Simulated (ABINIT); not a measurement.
**Calcium (Fm-3m): phonons and their coupling to the electrons**

Wanted: the coupling constant λ of Calcium (Fm-3m) at ambient pressure.

Calculated with ABINIT 10.8.3; DFT PBE, scalar-relativistic, plane waves, PseudoDojo norm-conserving pseudopotentials.

Most raw output is cut from this account.

## Step 1: Set-up

It takes space group Fm-3m (No. 225, cubic). Conventional cell: a = 5.588 Å, b = 5.588 Å, c = 5.588 Å, α = 90.00°, β = 90.00°, γ = 90.00°. Nearest to Ca lie 12 Ca at 3.95 Å.

As a file:

```cif
data_structure
_symmetry_space_group_name_H-M 'P 1'
_symmetry_Int_Tables_number 1
_cell_length_a 3.9516
_cell_length_b 3.9516
_cell_length_c 3.9516
_cell_angle_alpha 60.000
_cell_angle_beta 60.000
_cell_angle_gamma 60.000
_cell_volume 43.63
loop_
_atom_site_label
_atom_site_type_symbol
_atom_site_fract_x
_atom_site_fract_y
_atom_site_fract_z
_atom_site_occupancy
Ca1 Ca 0.00000 0.00000 0.00000 1
```

## Step 2: A first look

A first run with smearing and empty bands tells whether the crystal has a gap, which decides between fixed occupations and smearing later on.

Contents of probe.abi:

```
# ground state
tolvrs 1.0d-08
prtden 1
prtwf 1

# basis, mesh and filling
ecut 28.0
ngkpt 6 6 6
nshiftk 1
shiftk 0.0 0.0 0.0
istwfk *1
occopt 7
tsmear 0.005
nband 11
nstep 100
diemac 9.0
prtebands 0
prtgsr 0

# cell and atoms
acell 3*1.0 Angstrom
rprim 
    0.0 2.7942 2.7942
    2.7942 0.0 2.7942
    2.7942 2.7942 0.0
ntypat 1
znucl 20
natom 1
typat 1
xred 
    0.0 0.0 0.0
pp_dirpath "./pseudo"
pseudos "Ca.upf"
```

Command:

```sh
$ OMP_NUM_THREADS=1 mpirun -n 8 abinit probe.abi > probe.log
```

It took 2.7 s on 8 MPI ranks of Arm Neoverse V1, shared host; 21 s of CPU time.

Read from the output:

| Property | Result |
| --- | --- |
| volume per atom | 43.63 Å³ |
| pressure | -0.9658 GPa |
| gap on the k-mesh | 0 eV |

No gap opens on this mesh, so smearing is kept; the printed pressure holds the stress of the finite basis too.

## Step 3: Relaxation

The harmonic expansion needs vanishing forces, and a free crystal bears no stress, so cell and atoms are brought to rest. Stress is more sensitive to the basis than forces are: the last 3 Ha under the cutoff are smoothed with ecutsm, and the cutoff is raised above that of the later runs.

Contents of relax.abi:

```
# relaxation
ionmov 2
optcell 2
dilatmx 1.08
ntime 40
tolmxf 1.0d-05
tolvrs 1.0d-14
prtwf 0
prtden 0
chksymtnons 0

# basis, mesh and filling
ecut 35.0
ecutsm 3.0
ngkpt 8 8 8
nshiftk 1
shiftk 0.0 0.0 0.0
istwfk *1
occopt 7
tsmear 0.01
nband 11
nstep 100
diemac 1000000.0
prtebands 0
prtgsr 0

# cell and atoms
acell 3*1.0 Angstrom
rprim 
    0.0 2.7942 2.7942
    2.7942 0.0 2.7942
    2.7942 2.7942 0.0
ntypat 1
znucl 20
natom 1
typat 1
xred 
    0.0 0.0 0.0
pp_dirpath "./pseudo"
pseudos "Ca.upf"
```

Command:

```sh
$ OMP_NUM_THREADS=1 mpirun -n 8 abinit relax.abi > relax.log
```

Elapsed: 25 s, on 8 MPI ranks; 3.4 min of CPU time.

Step by step:

```csv
step,energy less that of the first step (eV),largest force (eV/Å),volume (Å³)
1,0.0000,0.0000,43.63
2,-0.0002,0.0000,43.56
3,-0.0024,0.0000,42.19
4,-0.0024,0.0000,42.23
```

```csv
"conventional cell, symmetrised",before,after,change
a (Å),5.588,5.528,-1.1 %
b (Å),5.588,5.528,-1.1 %
c (Å),5.588,5.528,-1.1 %
volume (Å³/atom),43.63,42.23,-3.2 %
```

The relaxed structure:

```xyz
1
Lattice="0.0000 2.7639 2.7639 2.7639 0.0000 2.7639 2.7639 2.7639 0.0000" Properties=species:S:1:pos:R:3 pbc="T T T"
Ca    0.0000    0.0000    0.0000
```

Numbers from this step:

* volume per atom: 42.23 Å³
* pressure: -4.19e-4 GPa

The volume changes by -3.2 % in this run and stands -3.2 % from the first cell.

## Step 4: Self-consistent run for the response

The response is built on these wavefunctions, so the potential is converged far more tightly than an energy would need. Smearing stays on, as the first look found no gap above 0.3 eV.

Contents of gs.abi:

```
# ground state
tolvrs 1.0d-16
prtden 1
prtwf 1

# basis, mesh and filling
ecut 28.0
ngkpt 8 8 8
nshiftk 1
shiftk 0.0 0.0 0.0
istwfk *1
occopt 7
tsmear 0.01
nband 11
nstep 100
diemac 1000000.0
prtebands 0
prtgsr 0

# cell and atoms
acell 3*1.0 Angstrom
rprim 
    0.0 2.76386458 2.76386458
    2.76386458 0.0 2.76386458
    2.76386458 2.76386458 0.0
ntypat 1
znucl 20
natom 1
typat 1
xred 
    0.0 0.0 0.0
pp_dirpath "./pseudo"
pseudos "Ca.upf"
```

Command:

```sh
$ OMP_NUM_THREADS=1 mpirun -n 8 abinit gs.abi > gs.log
```

It took 4.8 s on 8 MPI ranks.

This step gave:

```yaml
pressure: -0.3746 GPa
```

The cell stands at -0.37 GPa: the relaxation ran with a smoothed and higher cutoff, and the difference is a stress of the finite basis.

## Step 5: Linear response at Γ

At q = 0 one unit cell holds all displacements. The response is solved for single atoms along the cell's directions, and symmetry skips those that follow from others. The crystal is treated as a metal, which screens a static field, so no field response is asked.

Contents of dfpt_gamma.abi:

```

# common to the responses
getwfk_filepath "gso_WFK"
kptopt 2
nqpt 1
qpt 0.0 0.0 0.0
asr 0
chneut 0

# displacements
rfphon 1
rfatpol 1 1
rfdir 1 1 1
tolvrs 1.0d-10
prtwf 0
prtpot 1

# basis, mesh and filling
ecut 28.0
ngkpt 8 8 8
nshiftk 1
shiftk 0.0 0.0 0.0
istwfk *1
occopt 7
tsmear 0.01
nband 11
nstep 100
diemac 1000000.0
prtebands 0
prtgsr 0

# cell and atoms
acell 3*1.0 Angstrom
rprim 
    0.0 2.76386458 2.76386458
    2.76386458 0.0 2.76386458
    2.76386458 2.76386458 0.0
ntypat 1
znucl 20
natom 1
typat 1
xred 
    0.0 0.0 0.0
pp_dirpath "./pseudo"
pseudos "Ca.upf"
```

Command:

```sh
$ OMP_NUM_THREADS=1 mpirun -n 8 abinit dfpt_gamma.abi > dfpt_gamma.log
```

Run time: 9.8 s. Hardware: 8 MPI ranks.

With one atom there are acoustic modes alone, which should vanish; they come out at 5.86 cm⁻¹ in size, the error that the sum rule removes later.

## Step 6: Phonons on a q mesh

Linear response treats each wavevector of the 4×4×4 mesh in the unit cell; the first-order potentials are kept for the electron-phonon matrix elements.

Contents of dfpt_q.abi:

```
ndtset 7

# wavevectors
qpt1 0.25 0.0 0.0
qpt2 0.5 0.0 0.0
qpt3 0.25 0.25 0.0
qpt4 0.5 0.25 0.0
qpt5 -0.25 0.25 0.0
qpt6 0.5 0.5 0.0
qpt7 -0.25 0.5 0.25

# displacements
getwfk_filepath "gso_WFK"
getwfq_filepath "gso_WFK"
kptopt 3
nqpt 1
rfphon 1
rfatpol 1 1
rfdir 1 1 1
tolvrs 1.0d-10
prtwf 0
prtpot 1

# basis, mesh and filling
ecut 28.0
ngkpt 8 8 8
nshiftk 1
shiftk 0.0 0.0 0.0
istwfk *1
occopt 7
tsmear 0.01
nband 11
nstep 100
diemac 1000000.0
prtebands 0
prtgsr 0

# cell and atoms
acell 3*1.0 Angstrom
rprim 
    0.0 2.76386458 2.76386458
    2.76386458 0.0 2.76386458
    2.76386458 2.76386458 0.0
ntypat 1
znucl 20
natom 1
typat 1
xred 
    0.0 0.0 0.0
pp_dirpath "./pseudo"
pseudos "Ca.upf"
```

Command:

```sh
$ OMP_NUM_THREADS=1 mpirun -n 8 abinit dfpt_q.abi > dfpt_q.log
```

Elapsed: 8.6 min, on 8 MPI ranks.

This step gave:

```
lowest mode on the q mesh (acoustic ones at the zone centre apart) : 53.1 cm⁻¹
```

Frequencies (cm⁻¹) before the sum rule at the irreducible wavevectors but Γ, which is solved apart; negative means imaginary. Frequencies by wavevector:

```csv
q (fractions),star,mode 1,mode 2,mode 3
0.25 0 0,8,53.1,53.1,114.8
0.5 0 0,4,76.45,76.45,152.6
0.25 0.25 0,6,90.06,90.06,110.5
0.5 0.25 0,24,105,115.7,151.6
-0.25 0.25 0,12,74.21,121.6,135.6
0.5 0.5 0,3,127.7,127.7,164.6
-0.25 0.5 0.25,6,107.7,147,147
```

## Step 7: Dispersion

anaddb transforms the dynamical matrices to force constants and back along the path; points of the mesh come back as solved, but for the sum rule and, in polar crystals, the LO-TO term at Γ; the rest is interpolation.

Contents of anaddb.abi:

```
ddb_filepath "all_DDB"
output_file "anaddb.abo"
outdata_prefix "anaddb"
ifcflag 1
ngqpt 4 4 4
nqshft 1
q1shft 0.0 0.0 0.0
asr 1
chneut 0
dipdip 0
dipquad 0
quadquad 0
enunit 0
eivec 0
nph1l 62
qph1l 
    0.0 0.0 0.0 1.0
    0.05 0.0 0.05 1.0
    0.1 0.0 0.1 1.0
    0.15 0.0 0.15 1.0
    0.2 0.0 0.2 1.0
    0.25 0.0 0.25 1.0
    0.3 0.0 0.3 1.0
    0.35 0.0 0.35 1.0
    0.4 0.0 0.4 1.0
    0.45 0.0 0.45 1.0
    0.5 0.0 0.5 1.0
    0.5125 0.025 0.5125 1.0
    0.525 0.05 0.525 1.0
    0.5375 0.075 0.5375 1.0
    0.55 0.1 0.55 1.0
    0.5625 0.125 0.5625 1.0
    0.575 0.15 0.575 1.0
    0.5875 0.175 0.5875 1.0
    0.6 0.2 0.6 1.0
    0.6125 0.225 0.6125 1.0
    0.625 0.25 0.625 1.0
    0.375 0.375 0.75 1.0
    0.3375 0.3375 0.675 1.0
    0.3 0.3 0.6 1.0
    0.2625 0.2625 0.525 1.0
    0.225 0.225 0.45 1.0
    0.1875 0.1875 0.375 1.0
    0.15 0.15 0.3 1.0
    0.1125 0.1125 0.225 1.0
    0.075 0.075 0.15 1.0
    0.0375 0.0375 0.075 1.0
    0.0 0.0 0.0 1.0
    0.05 0.05 0.05 1.0
    0.1 0.1 0.1 1.0
    0.15 0.15 0.15 1.0
    0.2 0.2 0.2 1.0
    0.25 0.25 0.25 1.0
    0.3 0.3 0.3 1.0
    0.35 0.35 0.35 1.0
    0.4 0.4 0.4 1.0
    0.45 0.45 0.45 1.0
    0.5 0.5 0.5 1.0
    0.5 0.475 0.525 1.0
    0.5 0.45 0.55 1.0
    0.5 0.425 0.575 1.0
    0.5 0.4 0.6 1.0
    0.5 0.375 0.625 1.0
    0.5 0.35 0.65 1.0
    0.5 0.325 0.675 1.0
    0.5 0.3 0.7 1.0
    0.5 0.275 0.725 1.0
    0.5 0.25 0.75 1.0
    0.5 0.225 0.725 1.0
    0.5 0.2 0.7 1.0
    0.5 0.175 0.675 1.0
    0.5 0.15 0.65 1.0
    0.5 0.125 0.625 1.0
    0.5 0.1 0.6 1.0
    0.5 0.075 0.575 1.0
    0.5 0.05 0.55 1.0
    0.5 0.025 0.525 1.0
    0.5 0.0 0.5 1.0
```

Contents of mrgddb.in:

```
all_DDB
merged
8
dfpt_gammao_DDB
dfpt_qo_DS1_DDB
dfpt_qo_DS2_DDB
dfpt_qo_DS3_DDB
dfpt_qo_DS4_DDB
dfpt_qo_DS5_DDB
dfpt_qo_DS6_DDB
dfpt_qo_DS7_DDB
```

Command:

```sh
$ mrgddb < mrgddb.in > mrgddb.log
$ OMP_NUM_THREADS=1 anaddb anaddb.abi > anaddb.log
```

Wall time 0.51 s (1 thread).

This step gave:

* lowest frequency on the path: 0 cm⁻¹

Anaddb. The phonon branches at the labelled points (cm⁻¹):

```csv
point,branch 1,branch 2,branch 3
Γ,0,0,0
halfway,90,90,110
X,128,128,164
halfway,124,129,162
U,112,133,154
jump to K,112,133,154
halfway,52,97,121
Γ,0,0,0
halfway,53,53,115
L,76,76,152
halfway,93,118,151
W,108,147,147
halfway,118,133,160
X,128,128,164
```

All branches are real along the path.

## Step 8: Density of states

Sums over the zone need many more wavevectors than were solved, so the interpolation is sampled on a dense mesh.

Contents of anaddb.abi:

```
ddb_filepath "all_DDB"
output_file "anaddb.abo"
outdata_prefix "anaddb"
ifcflag 1
ngqpt 4 4 4
nqshft 1
q1shft 0.0 0.0 0.0
asr 1
chneut 0
dipdip 0
dipquad 0
quadquad 0
prtdos 2
ng2qpt 14 14 14
dosdeltae 4.5563e-06
ntemper 11
temperinc 100.0
tempermin 0.0
```

Command:

```sh
$ OMP_NUM_THREADS=1 anaddb anaddb.abi > anaddb.log
```

Run time: 0.55 s. Hardware: 1 thread.

Numbers from this step:

```yaml
share_of_modes_beyond_3i_cm_minus1_on_the_dense_interpolated_mesh: 0
zero_point_energy_per_atom: 20.7 meV
heat_capacity_at_300_k: 24.32 J/(mol atoms K)
vibrational_entropy_at_300_k: 42.10 J/(mol atoms K)
```

The phonon density of states has structure finer than the step of the table below, so its rows give means over 5 cm⁻¹, whole bins alone (the curve runs from -30 to 195 cm⁻¹). Peaks (cm⁻¹: height): 106.0: 0.0376, 150.0: 0.0805.

Tetrahedra. Phonon density of states against wavenumber; means over each step:

wavenumber (cm⁻¹), phonon density of states (1/cm⁻¹/cell) and a bar:
```
        0     0.0000 
        5     0.0000 
       10     0.0001 
       15     0.0003 
       20     0.0008 
       25     0.0014 #
       30     0.0022 #
       35     0.0032 #
       40     0.0039 ##
       45     0.0051 ##
       50     0.0061 ###
       55     0.0076 ####
       60     0.0096 #####
       65     0.0117 #####
       70     0.0147 #######
       75     0.0196 #########
       80     0.0253 ############
       85     0.0271 #############
       90     0.0292 ##############
       95     0.0310 ###############
      100     0.0335 ################
      105     0.0357 #################
      110     0.0322 ###############
      115     0.0288 #############
      120     0.0282 #############
      125     0.0293 ##############
      130     0.0330 ################
      135     0.0293 ##############
      140     0.0258 ############
      145     0.0345 ################
      150     0.0639 ##############################
      155     0.0186 #########
      160     0.0085 ####
      165     0.0006 
      170     0.0000
```

Harmonic thermodynamic functions per atom, summed over the density of states scaled to three modes an atom; melting is ignored. Thermodynamic functions:

```csv
T (K),F_vib (meV/atom),S (J/mol-atom/K),C_V (J/mol-atom/K)
0,20.7,0,0
50,19.83,5.756,11.65
100,13.84,17.02,20.06
200,-12.47,32.37,23.57
300,-51.37,42.1,24.32
400,-98.82,49.14,24.59
500,-152.7,54.64,24.72
600,-211.7,59.15,24.79
700,-275.1,62.98,24.83
800,-342.1,66.29,24.85
900,-412.4,69.22,24.87
1000,-485.5,71.84,24.89
```

At 300 K the heat capacity has reached 97 % of the Dulong-Petit value.

## Step 9: Levels on a dense mesh

The coupling is a sum over pairs of states at the Fermi level and needs a much denser mesh than the density does.

Contents of nscf.abi:

```
# bands on a dense mesh
iscf -2
getden_filepath "gso_DEN"
tolwfr 1.0d-16
nbdbuf 2
prtwf 1

# basis, mesh and filling
ecut 28.0
ngkpt 24 24 24
nshiftk 1
shiftk 0.0 0.0 0.0
istwfk *1
occopt 7
tsmear 0.01
nband 11
nstep 100
diemac 1000000.0
prtebands 0
prtgsr 0

# cell and atoms
acell 3*1.0 Angstrom
rprim 
    0.0 2.76386458 2.76386458
    2.76386458 0.0 2.76386458
    2.76386458 2.76386458 0.0
ntypat 1
znucl 20
natom 1
typat 1
xred 
    0.0 0.0 0.0
pp_dirpath "./pseudo"
pseudos "Ca.upf"
```

Command:

```sh
$ OMP_NUM_THREADS=1 mpirun -n 8 abinit nscf.abi > nscf.log
```

Run time: 42 s. Hardware: 8 MPI ranks.

## Step 10: Coupling on the Fermi surface

The double-delta sum over the Fermi surface is done by tetrahedra, which need no width.

Contents of eph.abi:

```
# electron-phonon driver
optdriver 7
eph_task 1
getwfk_filepath "nscfo_WFK"
getddb_filepath "all_DDB"
getdvdb_filepath "all_DVDB"
ddb_ngqpt 4 4 4
eph_intmeth 2
eph_fsewin 0.15
symdynmat 0
dipdip 0
dipquad 0
quadquad 0
ph_ngqpt 12 12 12
ph_nqshift 1
ph_qshift 0.0 0.0 0.0
ph_intmeth 1
ph_smear 3.0 meV
ph_ndivsm 8
ph_nqpath 3
ph_qpath 
    0.0 0.0 0.0
    0.5 0.0 0.5
    0.625 0.25 0.625
prtphdos 0

# basis, mesh and filling
ecut 28.0
ngkpt 24 24 24
nshiftk 1
shiftk 0.0 0.0 0.0
istwfk *1
occopt 7
tsmear 0.01
nband 11
nstep 100
diemac 1000000.0
prtebands 0
prtgsr 0

# cell and atoms
acell 3*1.0 Angstrom
rprim 
    0.0 2.76386458 2.76386458
    2.76386458 0.0 2.76386458
    2.76386458 2.76386458 0.0
ntypat 1
znucl 20
natom 1
typat 1
xred 
    0.0 0.0 0.0
pp_dirpath "./pseudo"
pseudos "Ca.upf"
```

Command:

```sh
$ mrgdv merge all_DVDB dfpt_gammao_POT1 dfpt_qo_DS1_POT1 dfpt_qo_DS1_POT2 dfpt_qo_DS2_POT1 dfpt_qo_DS2_POT2 dfpt_qo_DS3_POT1 dfpt_qo_DS4_POT1 dfpt_qo_DS4_POT2 dfpt_qo_DS4_POT3 dfpt_qo_DS5_POT1 dfpt_qo_DS5_POT3 dfpt_qo_DS6_POT1 dfpt_qo_DS7_POT1 dfpt_qo_DS7_POT2
$ OMP_NUM_THREADS=1 mpirun -n 8 abinit eph.abi > eph.log
```

Run time: 59 s. Hardware: 8 MPI ranks.

Read from the output:

```yaml
electron_phonon_coupling_constant: 0.1422
density_of_states_at_the_fermi_level: 1.587 states/eV/cell
logarithmic_mean_frequency_weighted_by_the_coupling: 171.5 K
```

Couplings of single modes at the solved wavevectors; frequencies and widths converted from Hartree. Mode couplings:

```csv
q (fractions),mode,frequency (cm⁻¹),lambda,linewidth (GHz)
0.25 0 0,1,52.8,0.0168,0.87
0.25 0 0,2,52.8,0.0168,0.87
0.25 0 0,3,114.6,0.101,24.58
0.5 0 0,1,76.2,0.008,0.87
0.5 0 0,2,76.2,0.008,0.87
0.5 0 0,3,152.5,0.0955,41.14
0.25 0.25 0,1,89.9,0.0054,0.81
0.25 0.25 0,2,89.9,0.0054,0.81
0.25 0.25 0,3,110.4,0.2205,49.75
0.5 0.25 0,1,104.9,0.0136,2.77
0.5 0.25 0,2,115.6,0.0152,3.76
0.5 0.25 0,3,151.4,0.0583,24.79
-0.25 0.25 0,1,74,0.0641,6.5
-0.25 0.25 0,2,121.4,0.0016,0.44
-0.25 0.25 0,3,135.4,0.2302,78.22
0.5 0.5 0,1,127.6,0.0031,0.95
0.5 0.5 0,2,127.6,0.0031,0.95
0.5 0.5 0,3,164.5,0.048,24.1
-0.25 0.5 0.25,1,107.5,0.0484,10.36
-0.25 0.5 0.25,2,146.9,0.0078,3.11
-0.25 0.5 0.25,3,146.9,0.0078,3.11
```

ω_log is not in the output file: it is worked out here from the mode couplings with the weights of the stars. The run also writes an interpolated α²F; it is smeared by 3 meV, which distorts soft spectra, and is not used here.

λ sums to 0.14 on the q mesh, where the acoustic modes at Γ count as zero; the strongest single coupling, 0.23, is that of mode 3 at q = (-0.25 0.25 0) (the Gaussian sums give totals of 0.097 and 0.089).

## Step 11: Coupling on the Fermi surface

The same sum with Gaussians of 0.14 eV shows how far λ hangs on the way of summing.

eph.abi, as its differences from that of step 10:

```diff
@@ -7,3 +7,4 @@
 ddb_ngqpt 4 4 4
-eph_intmeth 2
+eph_intmeth 1
+eph_fsmear 0.005
 eph_fsewin 0.15
```

Command:

```sh
$ OMP_NUM_THREADS=1 mpirun -n 8 abinit eph.abi > eph.log
```

Elapsed: 3.9 min, on 8 MPI ranks.

Read from the output:

- electron-phonon coupling constant: 0.0967
- logarithmic mean frequency weighted by the coupling: 150.4 K

Couplings of single modes at the solved wavevectors; frequencies and widths converted from Hartree. Mode couplings:

```csv
q (fractions),mode,frequency (cm⁻¹),lambda,linewidth (GHz)
0.25 0 0,1,52.8,0.0664,3.43
0.25 0 0,2,52.8,0.0664,3.43
0.25 0 0,3,114.6,0.0739,18
0.5 0 0,1,76.2,0.0078,0.84
0.5 0 0,2,76.2,0.0078,0.84
0.5 0 0,3,152.5,0.0465,20.01
0.25 0.25 0,1,89.9,0.0042,0.62
0.25 0.25 0,2,89.9,0.0042,0.62
0.25 0.25 0,3,110.4,0.0446,10.06
0.5 0.25 0,1,104.9,0.0109,2.22
0.5 0.25 0,2,115.6,0.0138,3.43
0.5 0.25 0,3,151.4,0.0383,16.29
-0.25 0.25 0,1,74,0.0528,5.35
-0.25 0.25 0,2,121.4,0.0027,0.73
-0.25 0.25 0,3,135.4,0.1208,41.06
0.5 0.5 0,1,127.6,0.0024,0.73
0.5 0.5 0,2,127.6,0.0024,0.73
0.5 0.5 0,3,164.5,0.0263,13.17
-0.25 0.5 0.25,1,107.5,0.0252,5.4
-0.25 0.5 0.25,2,146.9,0.0082,3.26
-0.25 0.5 0.25,3,146.9,0.0082,3.26
```

ω_log is not in the output file: it is worked out here from the mode couplings with the weights of the stars. The run also writes an interpolated α²F; it is smeared by 3 meV, which distorts soft spectra, and is not used here.

λ sums to 0.097 on the q mesh, where the acoustic modes at Γ count as zero, against 0.14 by tetrahedra; the strongest single coupling, 0.12, is that of mode 3 at q = (-0.25 0.25 0).

## Step 12: Electron-phonon sums

The same sum with Gaussians of 0.27 eV shows how far λ hangs on the way of summing.

eph.abi, as its differences from that of step 11:

```diff
@@ -8,3 +8,3 @@
 eph_intmeth 1
-eph_fsmear 0.005
+eph_fsmear 0.01
 eph_fsewin 0.15
```

The job ended after 3.9 min (8 MPI ranks).

Read from the output:

```
electron-phonon coupling constant                   : 0.0887
logarithmic mean frequency weighted by the coupling : 143.2 K
```

Couplings of single modes at the solved wavevectors; frequencies and widths converted from Hartree. Mode couplings:

```csv
q (fractions),mode,frequency (cm⁻¹),lambda,linewidth (GHz)
0.25 0 0,1,52.8,0.0702,3.62
0.25 0 0,2,52.8,0.0702,3.62
0.25 0 0,3,114.6,0.0568,13.82
0.5 0 0,1,76.2,0.0261,2.81
0.5 0 0,2,76.2,0.0261,2.81
0.5 0 0,3,152.5,0.0493,21.24
0.25 0.25 0,1,89.9,0.0131,1.96
0.25 0.25 0,2,89.9,0.0131,1.96
0.25 0.25 0,3,110.4,0.049,11.05
0.5 0.25 0,1,104.9,0.0129,2.63
0.5 0.25 0,2,115.6,0.0185,4.58
0.5 0.25 0,3,151.4,0.0301,12.77
-0.25 0.25 0,1,74,0.0416,4.22
-0.25 0.25 0,2,121.4,0.0084,2.29
-0.25 0.25 0,3,135.4,0.0634,21.54
0.5 0.5 0,1,127.6,0.0045,1.36
0.5 0.5 0,2,127.6,0.0045,1.36
0.5 0.5 0,3,164.5,0.0251,12.57
-0.25 0.5 0.25,1,107.5,0.0262,5.62
-0.25 0.5 0.25,2,146.9,0.0122,4.86
-0.25 0.5 0.25,3,146.9,0.0122,4.86
```

ω_log is not in the output file: it is worked out here from the mode couplings with the weights of the stars. The run also writes an interpolated α²F; it is smeared by 3 meV, which distorts soft spectra, and is not used here.

λ sums to 0.089 on the q mesh, where the acoustic modes at Γ count as zero, against 0.14 by tetrahedra; the strongest single coupling, 0.070, is that of mode 1 at q = (0.25 0 0).

## Step 13: The ways of summing compared

On a dense enough mesh, tetrahedra and narrow Gaussians give the same coupling.

λ by way of summing:

```csv
Fermi-surface sums,lambda (q mesh),ω_log (K),CPU time (s)
tetrahedra,0.1422,171.5,473.1
Gaussian 0.005 Ha,0.0967,150.4,1874
Gaussian 0.01 Ha,0.0887,143.2,1869
```

An estimate of Tc was made after this but is left out, as negligible.

On the q mesh λ spans 0.089 to 0.14, the two Gaussian sums agreeing with each other and not with the tetrahedra, so it is not settled.

## Step 14: Results

```
space group after relaxation                                       : Fm-3m
volume per atom                                                    : 42.2 Å³
q mesh                                                             : 4×4×4
lowest mode on the q mesh (acoustic ones at the zone centre apart) : 53.1 cm⁻¹
zero-point energy per atom                                         : 20.7 meV
heat capacity at 300 K                                             : 24.3 J/(mol atoms K)
vibrational entropy at 300 K                                       : 42.1 J/(mol atoms K)
electron-phonon coupling constant                                  : 0.142
logarithmic mean frequency weighted by the coupling                : 171.5 K
density of states at the Fermi level                               : 1.59 states/eV/cell
imaginary modes on the q mesh                                      : none
```

**Reading.** These meshes don't fix the electron-phonon coupling of Calcium (Fm-3m): λ on the q mesh runs from 0.089 to 0.14 with the way of summing, weak coupling throughout. Calcium (Fm-3m) is dynamically stable on the 4×4×4 mesh; its spectrum reaches 165 cm⁻¹. The base run prints -0.37 GPa, mostly the error of a finite basis; the relaxation, with a smoothed and higher cutoff, had brought the cell to rest. These are harmonic frequencies at zero temperature: anharmonic shifts and linewidths and thermal expansion are left out. In a metal the frequencies hang on the k mesh and the smearing, most of all near Kohn anomalies.

[Host names and launcher messages were left out of these logs when they were recorded.]

[Logs are printed without paths, hosts, clocks, repeated set-up lines and the standing remarks that a program may print on its own settings, such as how far it seeks lower states.]

[Hosts, paths, dates, database ids (printed as entryN), source tags and the programs' standing remarks are cut or masked in the printed files.]
